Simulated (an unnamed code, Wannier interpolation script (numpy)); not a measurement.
# PtRh: Hall response under strain

Aim: follow the Hall conductivities of PtRh as the cell is strained.

Program: the unnamed code. Level of theory: PBEsol, plane waves, spinors with spin–orbit coupling; Wannier interpolation. Results are calculated unless marked as measured.

## (1) Starting point

The structure is trigonal, space group R-3m (No. 166). The conventional cell has a = 2.741 Å, b = 2.741 Å, c = 13.429 Å, α = 90.00°, β = 90.00°, γ = 120.00°. Nearest to Rh lie 6 Rh at 2.74 Å and 6 Pt at 2.74 Å. Pt has 6 Pt at 2.74 Å and 6 Rh at 2.74 Å nearest. Farther neighbours are not listed.

Coordinates:

```cif
data_structure
_symmetry_space_group_name_H-M 'R-3m:H'
_symmetry_Int_Tables_number 166
_cell_length_a 2.7405
_cell_length_b 2.7405
_cell_length_c 13.4287
_cell_angle_alpha 90.000
_cell_angle_beta 90.000
_cell_angle_gamma 120.000
_cell_volume 87.34
loop_
_atom_site_label
_atom_site_type_symbol
_atom_site_symmetry_multiplicity
_atom_site_Wyckoff_symbol
_atom_site_fract_x
_atom_site_fract_y
_atom_site_fract_z
_atom_site_occupancy
Rh1 Rh 3 b 0.33333 0.66667 0.16667 1
Pt1 Pt 3 a 0.00000 0.00000 0.00000 1
```

The cell is taken from the Materials Project. The cell comes from a database of computed structures and need not be a phase that has been made.

## (2) The state with spin–orbit coupling, the unnamed code

A spin Hall current needs spin–orbit coupling here, so the states are spinors from the start. The run fixes the density and the energy scale for the windows of the Wannier step. A path through the zone is solved too, as a test for the model.

Input file input.yaml:

```yaml
crystal:
  lattice:
    - [1.370260657, 0.7911203592, 4.4762400203]
    - [-1.370260657, 0.7911203592, 4.4762400203]
    - [0.0, -1.5822407183, 4.4762400203]
  atoms:
    - { symbol: Rh, position: [0.5, 0.5, 0.5] }
    - { symbol: Pt, position: [0.0, 0.0, 0.0] }
kpoints:
  mp_grid: { grid: [9, 9, 9] }
  band_path:
    path:
      - [0.0, 0.0, 0.0]
      - [0.5, 0.5, 0.5]
      - [0.8125091906, 0.1874908094, 0.5]
      - [0.5, -0.1874908094, 0.1874908094]
      - [0.5, 0.0, 0.0]
      - [0.0, 0.0, 0.0]
    npoints: 15
scf:
  occupations: { method: fermi_dirac, width: 0.05 }
  n_extra_bands: 19
  max_iter: 120
hamiltonian:
  xc: pbesol
magnetization:
  noncollinear: true
  spin_orbit: true
output:
  write_bands: true
  eigenvalues: true
checkpoint:
  write: ck
```

The run is started by

```console
$ dft run input.yaml --threads 4 --pin off --max-ram 9216MiB --backend cpu --events-out ev --progress --plain --runs-dir out
```

Numbers of over 12 decimals in the logs are rounded to 6 here.

What it wrote:

```text
[...]
k-point 0: bands = [... 31 lower, 21.3029, 21.3507, 21.3507, 22.4226, 22.4226, 22.7300, 22.7300, 23.0520, ... 15 higher]
  k-point 1: bands = [... 31 lower, 20.7589, 21.1767, 21.1767, 21.4164, 21.4164, 22.7372, 22.7372, 24.8932, ... 15 higher]
  k-point 2: bands = [... 31 lower, 20.1927, 20.8727, 20.8727, 21.7873, 21.7873, 22.3943, 22.3943, 26.8786, ... 15 higher]
  k-point 84: bands = [... 31 lower, 20.3976, 20.6933, 20.6933, 21.2101, 21.2101, 22.0460, 22.0460, 22.4515, ... 15 higher]
[key lines of the parts left out:]
SCF converged after 9 iterations
Magnetization: |M| = 0.0000 μB,  M = (+0.0000, +0.0000, +0.0000) μB
Free energy (F): -18758.333351 eV
Fermi energy:    22.560794 eV
```

Run time: 12 s. Hardware: 4 threads of Intel Xeon Platinum 8488C (Sapphire Rapids), shared host; peak memory 0.7 GiB.

Read from the output:

| Item | Value |
| --- | --- |
| Fermi energy | 22.56 eV |

The run, held to time reversal, converged; its Fermi energy lies at 22.56 eV on this program's zero.

## (3) Wannier functions

Hall sums need up to millions of k-points, far too many to solve directly. Wannier functions carry the Hamiltonian from a coarse mesh to any point. States in the frozen window are kept exactly on the mesh, and the wide outer window gives the s and p orbitals states to project on.

Trial orbitals: Rh 5s, Rh 5p, Rh 4d, Pt 6s, Pt 6p and Pt 5d (36 spinor functions). The windows are counted from the Fermi energy of the run before: outer to 41.7 eV above it, frozen to 3.0 eV.

input.yaml, the sections that differ from step 2:

```yaml
kpoints:
  mp_grid: { grid: [9, 9, 9] }
checkpoint:
  read: ck
output:
  wannier:
    kmesh: [6, 6, 6]
    projections:
      - { species: Rh, l: s, shell: 5 }
      - { species: Rh, l: p, shell: 5 }
      - { species: Rh, l: d, shell: 4 }
      - { species: Pt, l: s, shell: 6 }
      - { species: Pt, l: p, shell: 6 }
      - { species: Pt, l: d, shell: 5 }
    seedname: w
    disentanglement: { window: [12.84, 64.29], frozen_window: [12.84, 25.56] }
# crystal, scf, hamiltonian, magnetization: as in step 2
```

What it wrote:

```text
[...]
Rh: the file doesn't list 5p, so it is added from the neutral free atom; the dataset's partial waves leave at most 1.1e-4 of an orbital's norm unspanned inside its sphere
Pt: the file doesn't list 6p, so it is added from the neutral free atom; the dataset's partial waves leave at most 1.5e-2 of an orbital's norm unspanned inside its sphere
[...]
k-point 0: bands = [... 31 lower, 21.3029, 21.3507, 21.3507, 22.4226, 22.4226, 22.7300, 22.7300, 23.0521, ... 15 higher]
  k-point 1: bands = [... 31 lower, 20.7589, 21.1767, 21.1767, 21.4164, 21.4164, 22.7373, 22.7373, 24.8933, ... 15 higher]
  k-point 2: bands = [... 31 lower, 20.1927, 20.8728, 20.8728, 21.7874, 21.7874, 22.3944, 22.3944, 26.8786, ... 15 higher]
  k-point 84: bands = [... 31 lower, 20.3977, 20.6933, 20.6933, 21.2101, 21.2101, 22.0460, 22.0460, 22.4515, ... 15 higher]
[key lines of the parts left out:]
SCF converged after 3 iterations
Magnetization: |M| = 0.0000 μB,  M = (+0.0000, +0.0000, +0.0000) μB
Free energy (F): -18758.333351 eV
Fermi energy:    22.560813 eV
```

Wall time 27 s (4 threads); peak memory 1.6 GiB.

The run wrote the overlaps, projections and energies for the next step.

## (4) Berry-phase sums

The spin Berry curvature peaks sharply where spin–orbit coupling splits states near the Fermi energy, so the sum is repeated on finer meshes, and a temperature smooths the occupation step.

A script picks the subspace from the projections, lowers the spread by a short descent, and takes spin and orbital operators from the orthonormalised projections. Pairs of states closer than 0.02 eV are damped in the spin and orbital sums (the key broadening serves the optics alone). Meshes are rounded to multiples of the Wannier mesh, and the results are averaged over the point group, which imposes its zeros and equalities. The tops of the windows are set anew from the energies on the Wannier mesh. 

Input file berry.in:

```
seed = w
model = projections
fermi_energy = 22.56079
temperature = 300
threads = 4
electrons = 19
meshes = 18 18 18  36 36 36  54 54 54
reduce_mesh = true
outer_window = 12.84 63.27
frozen_window = 12.84 25.56
subspace_iterations = 15
spread_steps = 150
start = atomic
broadening = 0.05
bands_file = bands.tsv
path = 0 0 0  0.5 0.5 0.5  0.81250919 0.18749081 0.5  0.5 -0.18749081 0.18749081  0.5 0 0  0 0 0
check_window = 1.5
```

The run is started by

```console
$ python berry.py berry.in
```

What it wrote:

```text
Wannier interpolation of Berry-phase quantities

 bands 88, functions 36, k-points 216 (6 6 6), neighbours 8
 states in the outer window: 64 to 70; frozen: 20 to 24
 subspace: Omega_I = 29.4601 A^2 after 15 iterations; least singular value of the projections 4.98e-02; spread descent 69 steps; share on the trial orbitals 0.9918
 total spread 47.7388 A^2
   n      centre (A)                     spread (A^2)
   1    0.0000    0.0000    6.7144     1.7164
   2    0.0000    0.0000    6.7144     1.7164
   3    0.0000    0.0000    6.7144     2.2167
   4    0.0000    0.0000    6.7144     2.2167
   5    0.0000    0.0000    6.7144     2.1746
   6    0.0000    0.0000    6.7144     2.1746
[...]
sums are averaged over 24 operations of the point group (12 with time reversal)
 Fermi level of the model for 19 electrons at 300 K: 22.5801 eV (+19 meV from the typed one)

 bands on the path within 1.5 eV of the Fermi level: miss against the run's own, r.m.s. 2.5 meV, largest 24 meV (938 levels)
 model ready after 42 s

 anomalous Hall conductivity at the Fermi level (S/cm)
   mesh            T = 0: yz          zx          xy    |  T: yz          zx          xy       seconds   points summed
   18   18   18          0.0         0.0         0.0  |         0.0         0.0         0.0       4.7      5832
   36   36   36          0.0         0.0         0.0  |         0.0         0.0         0.0       5.5      6912
   54   54   54          0.0         0.0         0.0  |         0.0         0.0         0.0      14.3     18360
 mesh 18 18 18: spin Hall z:xy x:yz y:zx    1407.4    1940.0    1982.7; orbital    3475.2    3796.7    3852.6; Nernst   0.000   0.000   0.000
 mesh 36 36 36: spin Hall z:xy x:yz y:zx    1296.0    1903.8    1929.6; orbital    3412.6    3533.7    3965.0; Nernst   0.000   0.000   0.000
 mesh 54 54 54: spin Hall z:xy x:yz y:zx    1284.3    1882.1    1901.0; orbital    3397.3    3641.4    3974.0; Nernst   0.000   0.000   0.000
 largest part removed by the averaging on the shifted mesh 18 18 18 (noise of model and mesh): ahc 0, shc 56, ohc 171

 at the Fermi level, T = 300 K: states below 18.994, density of states 3.079 /eV a cell
[...]
plasma energies xx yy zz (eV):    7.165    7.165    7.420
[...]
spin Hall conductivity ((hbar/e) S/cm); rows current, columns field
   x       -17.5        0.0        0.0
             0.0       17.5     1882.1
             0.0    -1901.0        0.0
   y         0.0       17.5    -1882.1
            17.5        0.0        0.0
          1901.0        0.0        0.0
   z         0.0     1284.3        0.0
         -1284.3        0.0        0.0
             0.0        0.0        0.0
 orbital (atom-centred) Hall conductivity ((hbar/e) S/cm); rows current, columns field
   x       308.3        0.0        0.0
             0.0     -308.3     3641.4
             0.0    -3974.0        0.0
   y         0.0     -308.3    -3641.4
          -308.3        0.0        0.0
          3974.0        0.0        0.0
   z         0.0     3397.3        0.0
         -3397.3        0.0        0.0
             0.0        0.0        0.0
[...]
done after 67 s
```

Elapsed: 67 s, on 4 threads; peak memory 1 GiB.

The model follows the run's bands within 1.5 eV of the Fermi energy to 2.5 meV r.m.s. and 24 meV at worst, inside the 50 and 400 meV that were set as limits.

On the meshes from coarse to fine the spin Hall component z:xy at 300 K reads 1407, 1296 and 1284 (hbar/e) S/cm. The last step changes it by under 1 %, so at the Fermi energy the sum has settled for this model.

T = 300 K, mesh [54, 54, 54]. The spin Hall conductivity by shift of the Fermi energy, zero at the neutral filling; values in (hbar/e) S/cm:

```csv
shift of the Fermi energy (eV),z:xy,x:yz,y:zx
-1.50,169,691,360
-1.40,95.9,433,162
-1.35,54.4,288,66.3
-1.25,150,172,80.8
-1.20,257,190,139
-1.10,271,233,227
-1.00,343,290,346
-0.95,414,331,419
-0.85,582,450,583
-0.75,750,580,765
-0.70,824,656,851
-0.60,1008,837,1045
-0.55,1097,900,1122
-0.45,1200,952,1169
-0.35,1220,1058,1247
-0.30,1188,1070,1251
-0.20,1120,1282,1455
-0.10,1117,1623,1718
-0.05,1182,1777,1823
0.00,1284,1882,1901
0.05,1403,1960,1963
0.10,1509,1997,1984
0.20,1749,2014,1944
0.30,1939,1944,1854
0.35,1956,1898,1807
0.45,1794,1734,1689
0.55,1422,1508,1521
0.60,1231,1384,1401
0.70,967,1156,1161
0.75,843,1038,1045
0.85,673,860,915
0.95,600,702,774
1.00,573,637,680
1.10,524,561,583
1.20,482,518,534
1.25,463,502,515
1.35,425,467,476
1.40,405,451,459
1.50,373,423,429
```

## (5) SCF on spinors, the unnamed code

The cell is changed (axial strain +0.040, counted from the unstrained cell), and the chain is run anew.

The cell differs from the one that the last finished run ended in (a 4.748 → 4.907 Å, b 4.748 → 4.907 Å, c 4.748 → 4.907 Å, α 33.6 → 31.8°, β 33.6 → 31.8°, γ 33.6 → 31.8°).

input.yaml, the sections that differ from step 3:

```yaml
crystal:
  lattice:
    - [1.34365112, 0.77575734, 4.65528962]
    - [-1.34365112, 0.77575734, 4.65528962]
    - [0.0, -1.55151467, 4.65528962]
  atoms:
    - { symbol: Rh, position: [0.5, 0.5, 0.5] }
    - { symbol: Pt, position: [0.0, 0.0, 0.0] }
kpoints:
  mp_grid: { grid: [9, 9, 9] }
  band_path:
    path:
      - [0.0, 0.0, 0.0]
      - [0.5, 0.5, 0.5]
      - [0.8148207462, 0.1851792538, 0.5]
      - [0.4999999998, -0.1851792536, 0.1851792537]
      - [0.5000000003, 5.0e-10, 2.0e-10]
      - [0.0, 0.0, 0.0]
    npoints: 15
output:
  write_bands: true
  eigenvalues: true
checkpoint:
  write: ck
# scf, hamiltonian, magnetization: as in step 3
```

The run is started by

```console
$ dft run input.yaml --threads 4 --pin off --max-ram 9216MiB --backend cpu --events-out ev --progress --plain --runs-dir out
```

What it wrote:

```text
[...]
Crystal: 2 atoms, lattice volume = 29.115 Å³
Basis set: ecut = 420 eV, 579 PW (Γ), FFT grids on a1−a3, a2−a3, a3
Bands: 54, of which v1, the nominal top of the filled ones, is band 35 counted from 1 (34 counted from 0)
Symmetry: 12 space group operations + 12 with time reversal
[...]
k-points: 85 of 729
[...]
k-point 0: bands = [... 31 lower, 21.2310, 21.4543, 21.4543, 21.9219, 21.9219, 22.6618, 22.6618, 22.9905, ... 15 higher]
  k-point 1: bands = [... 31 lower, 20.4631, 21.1686, 21.1686, 21.4069, 21.4069, 22.6792, 22.6792, 24.6248, ... 15 higher]
  k-point 2: bands = [... 31 lower, 20.3990, 20.7370, 20.7370, 21.7431, 21.7431, 22.3640, 22.3640, 26.5154, ... 15 higher]
  k-point 84: bands = [... 31 lower, 20.4029, 20.9026, 20.9026, 21.4000, 21.4000, 22.2303, 22.2303, 22.5230, ... 15 higher]
[key lines of the parts left out:]
SCF converged after 9 iterations
Magnetization: |M| = 0.0000 μB,  M = (+0.0000, +0.0000, +0.0000) μB
Free energy (F): -18758.264576 eV
Fermi energy:    22.578556 eV
```

Wall time 5.8 s (4 threads); peak memory 0.72 GiB; 21 s of CPU time.

Numbers from this step:

```yaml
fermi_energy: 22.58 eV
```

The run, held to time reversal, converged; its Fermi energy lies at 22.58 eV on this program's zero.

## (6) Wannier functions

The Wannier step is made anew for this run.

Trial orbitals: Rh 5s, Rh 5p, Rh 4d, Pt 6s, Pt 6p and Pt 5d (36 spinor functions). The windows are counted from the Fermi energy of the run before: outer to 41.7 eV above it, frozen to 3.0 eV.

input.yaml, the sections that differ from step 5:

```yaml
kpoints:
  mp_grid: { grid: [9, 9, 9] }
checkpoint:
  read: ck
output:
  wannier:
    kmesh: [6, 6, 6]
    projections:
      - { species: Rh, l: s, shell: 5 }
      - { species: Rh, l: p, shell: 5 }
      - { species: Rh, l: d, shell: 4 }
      - { species: Pt, l: s, shell: 6 }
      - { species: Pt, l: p, shell: 6 }
      - { species: Pt, l: d, shell: 5 }
    seedname: w
    disentanglement: { window: [12.76, 64.31], frozen_window: [12.76, 25.58] }
# crystal, scf, hamiltonian, magnetization: as in step 5
```

What it wrote:

```text
[...]
Crystal: 2 atoms, lattice volume = 29.115 Å³
Basis set: ecut = 420 eV, 579 PW (Γ), FFT grids on a1−a3, a2−a3, a3
Bands: 54, of which v1, the nominal top of the filled ones, is band 35 counted from 1 (34 counted from 0)
Symmetry: 12 space group operations + 12 with time reversal
[...]
k-points: 85 of 729
[...]
k-point 0: bands = [... 31 lower, 21.2310, 21.4543, 21.4543, 21.9219, 21.9219, 22.6619, 22.6619, 22.9906, ... 15 higher]
  k-point 1: bands = [... 31 lower, 20.4631, 21.1687, 21.1687, 21.4069, 21.4069, 22.6792, 22.6792, 24.6249, ... 15 higher]
  k-point 2: bands = [... 31 lower, 20.3991, 20.7371, 20.7371, 21.7432, 21.7432, 22.3641, 22.3641, 26.5154, ... 15 higher]
  k-point 84: bands = [... 31 lower, 20.4029, 20.9027, 20.9027, 21.4001, 21.4001, 22.2304, 22.2304, 22.5231, ... 15 higher]
[key lines of the parts left out:]
SCF converged after 3 iterations
Magnetization: |M| = 0.0000 μB,  M = (+0.0000, +0.0000, +0.0000) μB
Free energy (F): -18758.264576 eV
Fermi energy:    22.578594 eV
```

Wall time 27 s (4 threads); peak memory 1.6 GiB.

The run wrote the overlaps, projections and energies for the next step.

## (7) Interpolation on dense meshes

The script again builds its own model from the overlaps and sums it.

Input file berry.in:

```
seed = w
model = projections
fermi_energy = 22.57856
temperature = 300
threads = 4
electrons = 19
meshes = 18 18 18  36 36 36  54 54 54
reduce_mesh = true
outer_window = 12.76 63.22
frozen_window = 12.76 25.58
subspace_iterations = 15
spread_steps = 150
start = atomic
l_leaves_out = 2 5  # p shells of the metals
broadening = 0.05
bands_file = bands.tsv
path = 0 0 0  0.5 0.5 0.5  0.81482075 0.18517925 0.5  0.5 -0.18517925 0.18517925  0.5 5e-10 2e-10  0 0 0
check_window = 1.5
```

The run is started by

```console
$ python berry.py berry.in
```

What it wrote:

```text
Wannier interpolation of Berry-phase quantities

 bands 88, functions 36, k-points 216 (6 6 6), neighbours 8
 states in the outer window: 64 to 70; frozen: 20 to 24
 subspace: Omega_I = 29.4598 A^2 after 15 iterations; least singular value of the projections 4.85e-02; spread descent 87 steps; share on the trial orbitals 0.9924
 total spread 47.6525 A^2
   n      centre (A)                     spread (A^2)
   1    0.0004    0.0003    6.9825     1.7028
   2   -0.0005   -0.0005    6.9826     1.7028
   3    0.0000    0.0000    6.9835     2.1586
   4    0.0000    0.0000    6.9834     2.1586
   5   -0.0005    0.0000    6.9829     2.2119
   6    0.0006    0.0000    6.9829     2.2119
[...]
sums are averaged over 24 operations of the point group (12 with time reversal)
 Fermi level of the model for 19 electrons at 300 K: 22.5809 eV (+2 meV from the typed one)

 bands on the path within 1.5 eV of the Fermi level: miss against the run's own, r.m.s. 2.6 meV, largest 17 meV (904 levels)
 model ready after 50 s

 anomalous Hall conductivity at the Fermi level (S/cm)
   mesh            T = 0: yz          zx          xy    |  T: yz          zx          xy       seconds   points summed
   18   18   18          0.0         0.0         0.0  |         0.0         0.0         0.0       4.8      5832
   36   36   36          0.0         0.0         0.0  |         0.0         0.0         0.0       5.5      6912
   54   54   54          0.0         0.0         0.0  |         0.0         0.0         0.0      14.3     18360
 mesh 18 18 18: spin Hall z:xy x:yz y:zx    1113.1    1845.3    1935.4; orbital    3031.0    2339.5    3008.2; Nernst   0.000   0.000   0.000
 mesh 36 36 36: spin Hall z:xy x:yz y:zx    1055.7    1825.8    1868.4; orbital    2936.0    2479.1    3124.4; Nernst   0.000   0.000   0.000
 mesh 54 54 54: spin Hall z:xy x:yz y:zx    1046.4    1884.1    1935.8; orbital    2895.6    2445.0    3122.1; Nernst   0.000   0.000   0.000
 largest part removed by the averaging on the shifted mesh 18 18 18 (noise of model and mesh): ahc 0, shc 64, ohc 179

 at the Fermi level, T = 300 K: states below 19.004, density of states 3.422 /eV a cell
[...]
plasma energies xx yy zz (eV):    7.716    7.716    6.673
[...]
spin Hall conductivity ((hbar/e) S/cm); rows current, columns field
   x       -22.5        0.0        0.0
             0.0       22.5     1884.1
             0.0    -1935.8        0.0
   y         0.0       22.5    -1884.1
            22.5        0.0        0.0
          1935.8        0.0        0.0
   z         0.0     1046.4        0.0
         -1046.4        0.0        0.0
             0.0        0.0        0.0
 orbital (atom-centred) Hall conductivity ((hbar/e) S/cm); rows current, columns field
   x       721.5        0.0        0.0
             0.0     -721.5     2445.0
             0.0    -3122.1        0.0
   y         0.0     -721.5    -2445.0
          -721.5        0.0        0.0
          3122.1        0.0        0.0
   z         0.0     2895.6        0.0
         -2895.6        0.0        0.0
             0.0        0.0        0.0
[...]
done after 74 s
```

It took 75 s on 4 threads; peak memory 1 GiB.

The model follows the run's bands within 1.5 eV of the Fermi energy to 2.6 meV r.m.s. and 17 meV at worst, inside the 50 and 400 meV that were set as limits.

On the meshes from coarse to fine the spin Hall component z:xy at 300 K reads 1113, 1056 and 1046 (hbar/e) S/cm. The last step changes it by under 1 %, so at the Fermi energy the sum has settled for this model.

(Continued in part 2 of 2.)

[Logs and program files are shortened in this print: banners, set-up blocks, solver, clock and traceback lines can be left out without a mark of their own.]

[Logs are printed without paths, hosts, clocks, repeated set-up lines and the standing remarks that a program may print on its own settings, such as how far it seeks lower states.]

[Hosts, paths, dates, database ids (printed as entryN), source tags and the programs' standing remarks are cut or masked in the printed files.]

[Where a cell is said to come from a database of computed structures, the database is the Materials Project.]

[Lattice constants of own cells that a recipe calls measured were typed without a cited source.]
